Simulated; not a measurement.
# V_Ga-Bi_N in GaN (F-43m), charge 0, part 2 of 2

One charge state (0) of a complex in GaN (F-43m), run in a cell of 54 host atoms with 1 site emptied and Bi put on another atom's site.

Plane-wave PAW DFT, r2SCAN; relaxation and single points of a defect supercell.

So far: Starting point; Geometry, r2SCAN.

### 3. Single point

Level of this step: plane-wave PAW DFT, r2SCAN; single point of a neutral defect supercell on the structure relaxed with r2SCAN; PAW set soft_1.

This run also reports how far each state near the gap is spread, and the spin density at the nuclei.

File q0_M1.point/input.yaml:

```yaml
crystal:
  checkpoint: "../q0_M1.relax.run"
  host: checkpoint
basis:
  ecutwfc: 500
  xc_grid: 2
hamiltonian:
  xc: r2scan
  pseudopotentials: { kind: paw, paw: { folder: soft_1 } }
kpoints:
  mp_grid: { grid: [2, 2, 2], shift: [0.5, 0.5, 0.5] }
magnetization:
  spin_polarized: true
  initial_magnetization: 1
  spin_locking: { lock_magnetization: hard }
scf:
  occupations: { method: fixed }
  max_iter: 80
output:
  forces: true
  eigenvalues: true
  charged_corrections:
    epsilon: 6.0
    static_epsilon: 10.56
    defect_position: [0.375, 0.541667, 0.708333]
  eigenstates: { localisation: true }
  populations: true
  efg: {}
checkpoint:
  read: "../q0_M1.relax.run"
  write: "../q0_M1.point.run"
  compress: false
  write_wavefunctions: false
  write_every: 100000
```

Launch:

```console
dft run input.yaml --threads 4 --pin off --max-ram 15073MiB --backend cpu --events-out ev --progress --plain --runs-dir out
```

Numbers of over 12 decimals in the logs are rounded to 6 here.

Log:

```text
[...]
crystal.checkpoint: the structure is that of <dir>, a `relax` run, at its step 19: its result, under r2scan at a charge of 0 e; 53 atoms read, 0 with a starting moment; crystal.structure_sha256 for this input is
Bi: output.efg is read without spin–orbit coupling, which moves field gradients at and beside such atoms by some per cent and up to a factor of two; PAW files take it under magnetization.noncollinear and magnetization.spin_orbit
[...]
Crystal: 53 atoms, lattice volume = 614.353 Å³
Basis set: ecut = 500 eV, 15593 PW (Γ), exchange–correlation on 144×144×144 points (8 copies of the dense FFT grid, shifted against one another)
Bands: 295, of which v1, the nominal top of the filled ones, is band 242 counted from 1 (241 counted from 0)
Symmetry: 1 space group operations
[...]
k-points: 4 of 8 (time reversal used)
[...]
Stability of the state it starts from, as read at its close in the collinear treatment: not read, because the mixer in use, unlike msr1, does not test its closes by its own steps (another_mixer); its run was given moments
Starting moments: Σ|m| = 1 μB on 53 of 53 sites; this step starts from the density that it was given
[...]
SCF iter   1: F=—  HF=-120993.032721 eV  |F-HF|=—  |Δ(HF+E_count)|=         —  Δρ=6.77e-7 (↑6.77e-7 ↓6.44e-7)  dr2=9.11e-9  dr2_τ=4.01e-11  dr2_m=4.86e-11  M=1.000 μB ∫|m|=1.132 μB  β_m=1.20  ethr=5.96e-12  ⟨swp⟩=3.5  Hψ=5830  notcnv=0
[...]
SCF iter   2: F=-120993.032721 eV  HF=-120993.032721 eV  |F-HF|=9.28e-9  |Δ(HF+E_count)|=   9.42e-9  Δρ=5.20e-7 (↑5.20e-7 ↓5.01e-7)  dr2=5.83e-9  dr2_τ=2.13e-11  dr2_m=1.41e-11  M=1.000 μB ∫|m|=1.132 μB  ethr=1.89e-12  ⟨swp⟩=2.6  Hψ=4329  notcnv=0
SCF 1 converged in 2 iterations: F = -120993.032721 eV  dr2 = 5.83e-9
[...]
this state was not tested for a lower state beside it, because the mixer in use, unlike msr1, does not test its closes by its own steps (another_mixer; see scf.mixing.algorithm and scf.lower_state_search)
SCF converged after 2 iterations
Magnetization: 1.0000 μB (242.0000 up, 241.0000 down)
Absolute magnetization: 1.1322 μB (∫|ρ↑−ρ↓|, with the PAW one-centre terms)
[...]
Per-site moments (μB) at R_I (Å): [(-1.2171369937003078e-5, 0.803187), (0.000662001, 0.803068), (0.000112261, 0.803068), [... 50 left out ...]
Free energy (F): -120993.032721 eV
[...]
Internal energy: -120993.032721 eV  (E = F + TS)
E sigma→0 (E₀):  -120993.032721 eV
Fermi energy:    11.796796 (↑ 11.796796, ↓ 11.287193) eV
[...]
--- Forces (eV/Å), atoms counted from 1 ---
  atom   1  Ga     0.00053981     0.00014430     0.00030557
  atom   2  N     -0.00023562     0.00006812    -0.00006061
  [... 5 atoms left out ...]
  atom   8  N     -0.00043906     0.00124667     0.00019364
  [... 9 atoms left out ...]
  atom  18  N     -0.00005874     0.00007401     0.00330325
  [... 6 atoms left out ...]
  atom  25  Ga    -0.00032546     0.00235296    -0.00662178
  atom  26  N     -0.00156895    -0.00307689     0.00034286
  [... 1 atom left out ...]
  atom  28  N      0.00021408     0.00041775     0.00047690
  atom  29  Ga     0.00073386     0.00205805    -0.00340161
  atom  30  Bi    -0.00307904    -0.00525295     0.00965976
  [... 3 atoms left out ...]
  atom  34  N      0.00394531     0.00242009    -0.00457722
  atom  35  N     -0.00004533    -0.00532633    -0.00166430
  [... 10 atoms left out ...]
  atom  46  Ga    -0.00036256    -0.00120630     0.00205146
  [... 7 atoms left out ...]
  max |Σ_I F_I| component: 1.94e-3 eV/Å
--- PAW observables at the nuclei: V_zz in 10²¹ V/m², potentials from the cell's mean, atoms counted from 1 ---
  [... 14 lines on atoms farther from the defect left out ...]
  atom   8  N  V_zz =    +0.809069   η = 0.6304   by run symmetry: allowed
            electrostatic potential = -518.222271 V   contact ρ = 1412.811374 e/Å³   contact ρ_s (e/Å³): all electrons +0.299737, valence +0.310548
  [... 18 lines on atoms farther from the defect left out ...]
  atom  18  N  V_zz =    -0.421958   η = 0.2586   by run symmetry: allowed
[...]
atom  25  Ga V_zz =    -5.579967   η = 0.6276   by run symmetry: allowed
[...]
atom  26  N  V_zz =    +1.775675   η = 0.2320   by run symmetry: allowed
[...]
atom  28  N  V_zz =    +1.767378   η = 0.1855   by run symmetry: allowed
[...]
atom  29  Ga V_zz =    -5.643221   η = 0.4594   by run symmetry: allowed
[...]
atom  30  Bi V_zz =   +20.659698   η = 0.4364   by run symmetry: allowed
[...]
atom  34  N  V_zz =    +0.196006   η = 0.2483   by run symmetry: allowed
[...]
atom  35  N  V_zz =    +0.218484   η = 0.8362   by run symmetry: allowed
[...]
atom  46  Ga V_zz =    +5.024399   η = 0.7590   by run symmetry: allowed
[...]
--- Band table (eV; the first three rows and the last of 8) ---
[...]
[... further k-points left out ...]
--- Löwdin populations: 53 sites ---
  site symbol       q [e]    m [muB]
     0     Ga     12.1623    -0.0000
     1      N      5.8064     0.0009
  [... 5 atoms left out ...]
     7      N      5.7942     0.0230
  [... 9 atoms left out ...]
    17      N      5.8337     0.1391
  [... 6 atoms left out ...]
    24     Ga     12.4502     0.0237
    25      N      5.7842     0.0032
  [... 1 atom left out ...]
    27      N      5.7837     0.0063
    28     Ga     12.4654     0.0862
    29     Bi     13.8464     0.1400
  [... 3 atoms left out ...]
    33      N      5.8292     0.0070
    34      N      5.8307     0.0203
  [... 10 atoms left out ...]
    45     Ga     12.4770     0.2593
  [... 7 atoms left out ...]
  spilling = 0.001792 (of n_electrons = 483.000000)
```

The job ended after 95 s (4 threads of Arm Neoverse V2, shared host; peak memory 4.8 GiB; 5.8 min of CPU time).

States next to the filling edge at the first k-point, on the run's own zero (eigenstates.tsv). The participation number counts the atoms that a state is spread over, of 53; bands count from 0.

```csv
spin,band,energy (eV),occupation,participation,largest share on,share
down,235,8.943,1.00,37.7,N53,0.04
down,236,9.073,1.00,32.5,N49,0.05
down,237,9.098,1.00,29.4,N49,0.08
down,238,9.496,1.00,30.4,N37,0.05
down,239,9.500,1.00,30.6,N2,0.05
down,240,11.287,1.00,12.0,Ga29,0.13
down,241,12.274,0.00,22.5,Bi30,0.11
down,242,12.797,0.00,12.4,Bi30,0.16
down,243,12.946,0.00,36.4,Bi30,0.08
down,244,13.962,0.00,30.9,Bi30,0.09
down,245,14.166,0.00,39.4,Bi30,0.07
up,236,9.050,1.00,32.0,N49,0.06
up,237,9.068,1.00,31.3,N49,0.06
up,238,9.476,1.00,29.8,N2,0.05
up,239,9.483,1.00,29.8,N39,0.05
up,240,11.139,1.00,12.1,Ga29,0.13
up,241,11.797,1.00,12.1,Ga46,0.17
up,242,12.432,0.00,17.3,Ga25,0.13
up,243,12.879,0.00,40.8,Bi30,0.07
up,244,13.810,0.00,26.2,Bi30,0.10
up,245,14.100,0.00,33.5,Bi30,0.10
up,246,14.266,0.00,30.2,Bi30,0.12
```

Under r2SCAN at the first k-point of a 2×2×2 shifted mesh, the highest filled state is spin up, spread over 12 of 53 atoms, and the lowest empty one, 0.48 eV above it, is spin down, spread over 23 of 53 atoms.

Löwdin populations of the atoms near the centre, and their excess over far atoms of the same element, which can also hold differences between inequivalent host sites (the log counts sites from 0):

```
atom  distance from the centre (Å)  electrons  excess
Bi30                          0.68     13.846       -
Ga25                          2.44     12.450   0.287
Ga29                          2.45     12.465   0.302
Ga46                          2.47     12.477   0.314
 N18                          2.59      5.834   0.026
 N35                          2.60      5.831   0.023
 N34                          2.63      5.829   0.022
 N26                          3.27      5.784  -0.023
```

The largest moments in the atoms' spheres: N18 0.11, N47 0.06, Ga46 0.05, N12 0.05, N45 0.04, N41 0.03 μB.

Contact couplings A = (2/3) μ0 ge μB gN μN ρs / (2S h), for each element's most abundant magnetic isotope:

```
atom  isotope  distance from the centre (Å)  contact spin density (e/Å³)  A (MHz)
Ga46     69Ga                          2.47                         7.93   1263.9
Ga29     69Ga                          2.45                         2.60    414.7
Bi30    209Bi                          0.68                         2.55    275.8
Ga11     69Ga                          5.12                        0.662    105.5
 Ga9     69Ga                          5.11                        0.590     94.0
 N18      14N                          2.59                        0.805     38.6
 N47      14N                          3.37                        0.713     34.1
 N12      14N                          3.35                        0.543     26.0
 N45      14N                          3.35                        0.542     25.9
Ga27     69Ga                          5.12                        0.135     21.5
```

From the caveats of place-levels on the r2SCAN run of this state at a 2×2×2 shifted mesh, each cut to its opening words:

- charge 0 (1 μB): its displacements don't fall off away from the defect: farther atoms stand 0.013 Å off the host's places
- charge 0 (1 μB): flagged: stability check not made

### 4. Summary of results

| Quantity | Value |
| --- | --- |
| charge | 0 |
| total moment | 1.00 μB, locked in the input |
| energy gained in the first finished relaxation of this state as set up | 17.49 eV, from the randomly displaced start |
| largest displacement from the ideal sites | 1.64 Å |
| atoms nearest to the centre | Bi 0.68, Ga 2.44, Ga 2.45, Ga 2.47, N 2.59, N 2.60, N 2.63 Å |
| highest filled state at the first k-point | spin up, spread over 12 of 53 atoms |
| lowest empty state at the first k-point | 0.48 eV above it, spin down, spread over 23 of 53 atoms |
| largest contact hyperfine coupling | 1264 MHz (69Ga, Ga46) |

What this shows: At charge 0 the cell relaxes by 17.49 eV from its start (a figure that depends in part on that start) in its first finished relaxation; after the last one (r2SCAN) atoms stand up to 1.64 Å from the ideal sites; at the first k-point the highest filled state is spread over 12 of 53 atoms and the lowest empty one lies 0.48 eV above it. place-levels (r2SCAN) holds charge 0 at 1 μB, and puts (+1/0) at 2.11 eV and (0/−1) at 2.45 eV (with band filling) (no change of the lowest state) above the valence top, with a gap of 2.17 eV. The energy fell by 17.494 eV from the randomly displaced start; against the sites as typed, Bi30 ends farthest off, by 1.64 Å, once the mean shift is taken out. What this leaves open: r2SCAN makes the gap too small and tends to spread out bound carriers; spin–orbit coupling, which can matter with heavy atoms, is left out.

[Logs are printed without paths, hosts, clocks, repeated set-up lines and the standing remarks that a program may print on its own settings, such as how far it seeks lower states.]

[Hosts, paths, dates, database ids (printed as entryN), source tags and the programs' standing remarks are cut or masked in the printed files.]

[A defect's name tells the site on which it was built; relaxed atoms can leave that site.]

[For some hosts the program warned that the k-mesh of the response run may be too coarse for force constants and the static dielectric constant; such warnings are not shown here.]
